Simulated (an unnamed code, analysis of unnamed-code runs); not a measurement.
# C (Fd-3m): AlV (split vacancy), q = −1, part 2 of 2

One charge state (−1) of a complex in C (Fd-3m), run in a cell of 64 host atoms with 2 C taken out and 1 Al put in.

unnamed code; plane-wave PAW DFT, HSE06; relaxation and single points of a defect supercell at fixed charge in a uniform background.

So far. Step 2 (Relaxation, HSE06): Neighbours of the added atoms: Al63: C59 2.02, C22 2.02, C37 2.02 Å.

In doubt: a hybrid run on one k-point (step 3), which bears on gaps, levels and energies.

## (3) Single point

Level of this step: plane-wave PAW DFT, HSE06; single point of a charged defect supercell on the structure relaxed with HSE06 (unnamed code).

This run also reports how far each state near the gap is spread, and the spin density at the nuclei.

Contents of qm1_M2.point/input.yaml:

```yaml
crystal:
  checkpoint: "../qm1_M2.relax_smeared.run"
  host: checkpoint
total_charge: -1
basis:
  ecutwfc: 420
  xc_grid: 2
hamiltonian:
  xc: hse06
kpoints:
  mp_grid: { grid: [1, 1, 1] }
magnetization:
  spin_polarized: true
  initial_magnetization: 2
  spin_locking: { lock_magnetization: hard }
scf:
  occupations: { method: fermi_dirac, width: 0.01 }
  max_iter: 80
output:
  forces: true
  eigenvalues: true
  charged_corrections:
    epsilon: 5.87
    static_epsilon: 5.87
    defect_position: [0.4375, 0.4375, 0.5625]
  eigenstates: { localisation: true }
  populations: true
  efg: {}
  write_density: true
  write_potential: true
  volumetric_format: npy
checkpoint:
  read: "../qm1_M2.relax_smeared.run"
  write: "../qm1_M2.point.run"
  compress: false
  write_wavefunctions: false
  write_every: 100000
```

Command:

```bash
$ dft run input.yaml --threads 4 --pin off --max-ram 11304MiB --backend cpu --events-out ev --progress --plain --runs-dir out
```

Numbers of over 12 decimals in the logs are rounded to 6 here.

Output:

```text
[...]
Warning: the atoms were moved onto the symmetric positions of the space group found under crystal.symmetry.tolerance 1.0e-5 (fractional; [...]
Warning: at least one further symmetry operation maps every atom of the structure, as the run holds it, onto an atom to within 1.21e-5 (fractional), and is not used: to satisfy it, and what else the atoms miss by up to 2.00e-5, twice [...]
Warning: checkpoint.read: the run can stay near the saved state's solution: 40 site(s) moved relative to the saved geometry (max |Δs| = 2.700e-6 fractional); [...]
crystal.checkpoint: the structure is that of <dir>, a `relax` run, at its step 7: its result, under hse06 at a charge of -1 e; 63 atoms read, 0 with a starting moment; crystal.structure_sha256 for this input is
[...]
Crystal: 63 atoms, lattice volume = 359.062 Å³
Basis set: ecut = 420 eV, 7075 PW (Γ), exchange–correlation on 96×96×96 points (8 copies of the dense FFT grid, shifted against one another)
Bands: 190, of which v1, the nominal top of the filled ones, is band 126 counted from 1 (125 counted from 0)
Symmetry: 2 space group operations
[...]
k-points: 1
[...]
SCF iter   6: F=-16061.610221 eV  HF=-16061.610224 eV  |F-HF|=2.84e-6  |Δ(HF+E_count)|=   1.21e-5  Δρ=5.14e-5 (↑5.14e-5 ↓5.04e-5)  dr2=1.14e-5  dr2_m=7.45e-6  M=2.000 μB ∫|m|=2.128 μB  ethr=6.26e-8  ⟨swp⟩=3.5  Hψ=740  notcnv=0
SCF 1 stopped early in 6 iterations: F = -16061.610221 eV  dr2 = 1.14e-5
[...]
Frozen-core exchange: fock
SCF iter   1: F=—  HF=-16066.525407 eV  |F-HF|=—  |Δ(HF+E_count)|=         —  Δρ=5.10e-3 (↑5.05e-3 ↓5.10e-3)  dr2=1.47e-1  dr2_m=1.10e-3  M=2.000 μB ∫|m|=2.192 μB  β_m=0.30  ethr=4.51e-8  ⟨swp⟩=11.5  Hψ=2531  notcnv=0
[...]
SCF iter   6: F=-16066.522123 eV  HF=-16066.522132 eV  |F-HF|=9.31e-6  |Δ(HF+E_count)|=   2.76e-6  Δρ=4.62e-5 (↑3.84e-5 ↓4.62e-5)  dr2=1.45e-5  dr2_m=4.02e-6  M=2.000 μB ∫|m|=2.232 μB  ethr=2.46e-8  ⟨swp⟩=4.0  Hψ=789  notcnv=0
SCF 2 stopped early in 6 iterations: F = -16066.522123 eV  dr2 = 1.45e-5
[...]
hybrid outer 1: dexx = +7.488e-2 eV, tail = 6.51e-5 eV
SCF iter   1: F=—  HF=-16066.521237 eV  |F-HF|=—  |Δ(HF+E_count)|=         —  Δρ=2.43e-5 (↑2.27e-5 ↓2.43e-5)  dr2=1.66e-6  dr2_m=1.24e-6  M=2.000 μB ∫|m|=2.233 μB  β_m=0.30  ethr=1.29e-7  ⟨swp⟩=6.0  Hψ=965  notcnv=0
[...]
SCF iter   8: F=-16066.521239 eV  HF=-16066.521239 eV  |F-HF|=8.73e-11  |Δ(HF+E_count)|=  2.95e-10  Δρ=1.26e-7 (↑1.26e-7 ↓1.23e-7)  dr2=1.31e-10  dr2_m=2.79e-11  M=2.000 μB ∫|m|=2.234 μB  ethr=1.81e-12 (applied; sched 1.00e-12)  ⟨swp⟩=3.0  Hψ=638  notcnv=0
SCF 3 converged in 8 iterations: F = -16066.521239 eV  dr2 = 1.31e-10
[...]
Magnetization: 2.0000 μB (127.0000 up, 125.0000 down)
Absolute magnetization: 2.2425 μB (∫|ρ↑−ρ↓|, with the PAW one-centre terms)
[...]
Per-site moments (μB) at R_I (Å): [(0.00395633, 0.632715), (0.014059, 0.628276), (0.014058, 0.628270), [... 60 left out ...]
Free energy (F): -16066.521239 eV
[...]
Internal energy: -16066.521239 eV  (E = F + TS)
E sigma→0 (E₀):  -16066.521239 eV
Fermi energy:    14.634208 (↑ 16.178122, ↓ 14.187175) eV
[...]
--- Forces (eV/Å), atoms counted from 1 ---
  atom   1  C      0.00016578    -0.00025338    -0.00016578
  atom   2  C     -0.00053903     0.00061254    -0.00003739
  [... 9 atoms left out ...]
  atom  12  C      0.00020899     0.00050175     0.00027535
  [... 9 atoms left out ...]
  atom  22  C     -0.00021849     0.00012700    -0.00026291
  [... 3 atoms left out ...]
  atom  26  C      0.00094594    -0.00030699    -0.00094594
  [... 3 atoms left out ...]
  atom  30  C     -0.00089622     0.00011256     0.00000812
  [... 6 atoms left out ...]
  atom  37  C      0.00055932    -0.00076929    -0.00055932
  [... 3 atoms left out ...]
  atom  41  C     -0.00027535     0.00050175    -0.00020899
  [... 14 atoms left out ...]
  atom  56  C     -0.00075182    -0.00022430    -0.00028973
  atom  57  C     -0.00012697    -0.00090144    -0.00048167
  [... 1 atom left out ...]
  atom  59  C      0.00026291     0.00012700     0.00021849
  [... 3 atoms left out ...]
  atom  63  Al     0.00007569    -0.00056073    -0.00007569
  max |Σ_I F_I| component: 4.73e-6 eV/Å
--- PAW observables at the nuclei: V_zz in 10²¹ V/m², potentials from the cell's mean, atoms counted from 1 ---
  [... 22 lines on atoms farther from the defect left out ...]
  atom  12  C  V_zz =    -2.954790   η = 0.0103   by run symmetry: allowed
            electrostatic potential = -420.544196 V   contact ρ = 864.222877 e/Å³   contact ρ_s (e/Å³): all electrons +0.467147, valence +0.632985
  [... 18 lines on atoms farther from the defect left out ...]
  atom  22  C  V_zz =    -2.956635   η = 0.0104   by run symmetry: allowed
[...]
atom  26  C  V_zz =    -2.955059   η = 0.0103   by run symmetry: allowed
[...]
atom  30  C  V_zz =    -0.493110   η = 0.9194   by run symmetry: allowed
[...]
atom  37  C  V_zz =    -2.956359   η = 0.0104   by run symmetry: allowed
[...]
atom  41  C  V_zz =    -2.954790   η = 0.0103   by run symmetry: allowed
[...]
atom  56  C  V_zz =    -0.493738   η = 0.9176   by run symmetry: allowed
[...]
atom  57  C  V_zz =    -0.493733   η = 0.9177   by run symmetry: allowed
[...]
atom  59  C  V_zz =    -2.956635   η = 0.0104   by run symmetry: allowed
[...]
atom  63  Al V_zz =    -0.791297   η = 0.0000   by run symmetry: allowed
[...]
--- Charged-cell corrections in eV (Makov–Payne, q = -1.000 e, ε = 5.870) ---
[...]
E_corr1          = +0.489627  (monopole, q²α_M/2εL)
[...]
--- Band table (eV) ---
[...]
--- Löwdin populations: 63 sites ---
  site symbol       q [e]    m [muB]
     0      C      3.9942     0.0052
     1      C      3.9910     0.0212
  [... 9 atoms left out ...]
    11      C      4.2493     0.2615
  [... 9 atoms left out ...]
    21      C      4.2494     0.2613
  [... 3 atoms left out ...]
    25      C      4.2493     0.2615
  [... 3 atoms left out ...]
    29      C      3.9841     0.0026
  [... 6 atoms left out ...]
    36      C      4.2494     0.2613
  [... 3 atoms left out ...]
    40      C      4.2493     0.2615
  [... 14 atoms left out ...]
    55      C      3.9841     0.0026
    56      C      3.9841     0.0026
  [... 1 atom left out ...]
    58      C      4.2494     0.2613
  [... 3 atoms left out ...]
    62     Al      2.1673    -0.0905
  spilling = 0.003662 (of n_electrons = 252.000000)
```

It took 78 s on 4 threads of Arm Neoverse V2, shared host; peak memory 1.2 GiB; 4.6 min of CPU time.

From eigenstates.tsv, first k-point; energies on the run's zero. The participation number counts the atoms that a state is spread over, of 63; bands count from 0.

```csv
spin,band,energy (eV),occupation,participation,largest share on,share
down,119,10.958,1.00,18.5,Al63,0.11
down,120,11.810,1.00,50.2,C26,0.04
down,121,11.810,1.00,50.2,C12,0.03
down,122,12.413,1.00,60.7,C8,0.02
down,123,13.076,1.00,12.8,C26,0.16
down,124,13.076,1.00,12.8,C12,0.12
down,125,15.298,0.00,13.1,C26,0.17
down,126,15.298,0.00,13.1,C12,0.13
down,127,18.406,0.00,52.0,C29,0.03
down,128,18.407,0.00,52.0,C5,0.03
down,129,18.462,0.00,47.2,C1,0.05
up,121,11.523,1.00,39.6,C12,0.05
up,122,12.168,1.00,13.4,C26,0.16
up,123,12.168,1.00,13.4,C12,0.12
up,124,12.385,1.00,60.5,C8,0.02
up,125,13.970,1.00,18.3,C26,0.14
up,126,13.970,1.00,18.3,C12,0.11
up,127,18.386,0.00,52.1,C29,0.03
up,128,18.386,0.00,52.1,C5,0.03
up,129,18.445,0.00,47.3,C1,0.05
up,130,18.539,0.00,44.7,C29,0.04
up,131,18.539,0.00,44.7,C1,0.04
```

Under HSE06 at the zone centre alone, the highest filled state is spin up, spread over 18 of 63 atoms, and the lowest empty one, 1.33 eV above it, is spin down, spread over 13 of 63 atoms.

Löwdin populations of the atoms near the centre, and their excess over far atoms of the same element, which can also hold differences between inequivalent host sites (the log counts sites from 0):

```csv
atom,distance from the centre (Å),electrons,excess
Al63,0.01,2.167,-
C59,2.02,4.249,0.256
C26,2.02,4.249,0.256
C41,2.02,4.249,0.256
C22,2.02,4.249,0.256
C37,2.02,4.249,0.256
C12,2.03,4.249,0.256
C56,2.65,3.984,-0.009
```

The largest moments in the atoms' spheres: C12 0.12, C41 0.12, C26 0.12, C37 0.12, C22 0.12, C59 0.12 μB.

Isotropic hyperfine couplings from the contact spin densities (Fermi contact term with core polarisation, no dipolar part), the largest:

```csv
atom,isotope,distance from the centre (Å),contact spin density (e/Å³),A (MHz)
Al63,27Al,0.01,-0.855,-73.9
C12,13C,2.03,0.467,38.9
C41,13C,2.02,0.467,38.9
C26,13C,2.02,0.467,38.9
C37,13C,2.02,0.467,38.9
C22,13C,2.02,0.467,38.9
C59,13C,2.02,0.467,38.9
C13,13C,3.14,-0.0560,-4.7
C15,13C,3.14,-0.0560,-4.7
C14,13C,3.13,-0.056,-4.7
```

Spin density in the ac plane at fractional y = 0.438, through the centre, with atoms of C and Al within 0.45 Å of it.

Ten even steps from '_' (-0.01 e/Å³) to '@' (0.18 e/Å³), each cell a mean:
```
..::..__________________________________
....____________________________________
________________________________________
__________......________________________
________::##**::________________________
________==@@##--________________________
________::====::________________________
__________......________________________
________________________________________
____________________......______________
____________________::==++::____________
____________________::##@@==____________
____________________::++**::____________
______________________....______________
________________________________________
______________________________......____
______________________________..::..____
________________________________..______
________________________________________
__..____________________________________
```
Columns run along a (7.1 Å), rows up along c (7.1 Å). Atoms in or near the plane, at fractional coordinates: C at (0.38, 0.12), C at (0.13, 0.87), C at (0.00, 0.00), C at (0.25, 0.25), C at (0.00, 0.50), C at (0.88, 0.62), C at (0.50, 0.00), C at (0.75, 0.25), C at (0.75, 0.75), Al at (0.44, 0.56).

Valence density in the ac plane at fractional y = 0.438, through the centre, with atoms of C and Al within 0.45 Å of it. It is the smooth field of the valence electrons, not physical close to the nuclei.

Ten even steps from '_' (0.1 e/Å³) to '@' (1.6 e/Å³), each cell a mean:
```
@@@@**--..____..--**@@@@**--..____..--**
**%%@@**--..____..--**%%%%**--..____..--
--**%%@@##--..____..::++%%@@##--..____..
..--**@@@@++::..____..--++%%@@**--..____
__..--**%%##==::______..::++%%%%**--..__
____..::++**==::..______..::++%%@@**--..
..____..::----::..________..::++%%%%**--
--..____......______________..--**%%@@**
**--..______..________..______..--**@@@@
%%**--..______________......____..--**@@
@@@@**--..________..::----::..____..--**
**@@%%++--..______..::==**++--..____..--
--**%%%%**--..______::==##%%**--..____..
..--**@@@@++--..____..::++%%@@**--..____
__..--**@@%%++--..____..--**@@@@**--..__
____..--**@@@@**--..____..--**@@@@**--..
..____..--**@@%%**--..____..--**%%%%**--
--..____..--**%%@@**--..____..--**%%@@**
**--..____..--**@@@@**--..____..--**@@@@
%%**--..____..--**@@%%**--..____..--**@@
```
Columns run along a (7.1 Å), rows up along c (7.1 Å). Atoms in or near the plane, at fractional coordinates: C at (0.38, 0.12), C at (0.13, 0.87), C at (0.00, 0.00), C at (0.25, 0.25), C at (0.00, 0.50), C at (0.88, 0.62), C at (0.50, 0.00), C at (0.75, 0.25), C at (0.75, 0.75), Al at (0.44, 0.56).

Electrostatic potential energy in the ac plane at fractional y = 0.438, through the centre, with atoms of C and Al within 0.45 Å of it. With pseudopotentials it is smooth inside the atoms' cores, unlike the true potential.

Ten even steps from '_' (-27 eV) to '@' (15 eV), each cell a mean:
```
::++####@@@@@@@@%%--::++**##@@@@@@@@%%--
##++::--##@@@@@@@@%%##++::--##@@@@@@@@%%
%%++__..**%%@@@@@@@@%%++..::**%%@@@@@@@@
@@##====++**%%@@@@@@@@%%++++++==##@@@@@@
@@@@%%##==--##@@@@@@@@@@%%##::__==%%@@@@
@@@@@@%%**++%%@@%%%%@@@@@@%%==::++####@@
@@@@@@@@@@@@%%##****##%%@@@@%%##++::--##
%%@@@@@@@@@@##**####**##@@@@@@%%++__::**
==##@@@@@@@@##**%%%%**##@@@@@@@@##++++++
__==%%@@@@@@##**####**##@@@@@@@@@@%%##..
..++##%%@@@@%%##****##%%@@@@@@@@@@@@%%--
##++::==%%@@@@@@%%%%@@%%****%%@@@@@@@@%%
%%++__::##%%@@@@@@@@@@##====##%%@@@@@@@@
@@##==++++++##@@@@@@@@%%****====##@@@@@@
@@@@%%**..__++%%@@@@@@@@%%**..__==%%@@@@
@@@@@@##--::++####@@@@@@@@##--..++####@@
@@@@@@@@####++::--##@@@@@@@@%%##++::--##
%%@@@@@@@@%%++__::**%%@@@@@@@@%%++__::**
==##@@@@@@@@##++++++==##@@@@@@@@##++++++
__==%%@@@@@@@@%%##..__==%%@@@@@@@@%%##..
```
Columns run along a (7.1 Å; values clipped at the 3rd and 97th percentile), rows up along c (7.1 Å). Atoms in or near the plane, at fractional coordinates: C at (0.38, 0.12), C at (0.13, 0.87), C at (0.00, 0.00), C at (0.25, 0.25), C at (0.00, 0.50), C at (0.88, 0.62), C at (0.50, 0.00), C at (0.75, 0.25), C at (0.75, 0.75), Al at (0.44, 0.56).

From the caveats of place-levels on the HSE06 run of this state at the zone centre alone, each cut to its opening words:

- charge −1 (2 μB): how wide its charge is, is not read beside other atoms or cores, and a band state would take no correction
- charge −1 (2 μB): its only k-point is the zone centre, where a defect's energies can be off by tenths of an eV or more
- charge −1 (2 μB): flagged: gap may close across zone
- charge −1 (2 μB): flagged: stability check not made

## (4) What came out

| Item | Value |
| --- | --- |
| charge | −1 |
| total moment | 2.00 μB, locked in the input |
| energy gained in the first finished relaxation of this state as set up | 5.10 eV, from the start as set up |
| largest displacement from the places given at the start | 0.12 Å |
| atoms nearest to the centre | Al 0.01, C 2.02, C 2.02, C 2.02, C 2.02, C 2.02, C 2.03 Å |
| highest filled state at the first k-point | spin up, spread over 18 of 63 atoms |
| lowest empty state at the first k-point | 1.33 eV above it, spin down, spread over 13 of 63 atoms |
| largest contact hyperfine coupling | -74 MHz (27Al, Al63) |

What this shows: At charge −1 the cell relaxes by 5.10 eV from its start (a figure that depends in part on that start) in its first finished relaxation; after the last one (HSE06) atoms stand up to 0.12 Å from the places given at the start; at the first k-point the highest filled state is spread over 18 of 63 atoms and the lowest empty one lies 1.33 eV above it. place-levels (HSE06) holds charge −1 at 2 μB (lowest) and 0 μB (0.46 eV over the lowest). The energy fell by 5.097 eV from the randomly displaced start; against the sites as typed, C26 ends farthest off, by 0.12 Å, once the mean shift is taken out. Keep in mind: sampling at the zone centre alone can move energies of charged and open-shell states by tenths of an eV or more in cells of this size; the images are only 7.1 Å apart.

[Logs are printed without paths, hosts, clocks, repeated set-up lines and the standing remarks that a program may print on its own settings, such as how far it seeks lower states.]

[Hosts, paths, dates, database ids (printed as entryN), source tags and the programs' standing remarks are cut or masked in the printed files.]

[A defect's name tells the site on which it was built; relaxed atoms can leave that site.]

[For some hosts the program warned that the k-mesh of the response run may be too coarse for force constants and the static dielectric constant; such warnings are not shown here.]
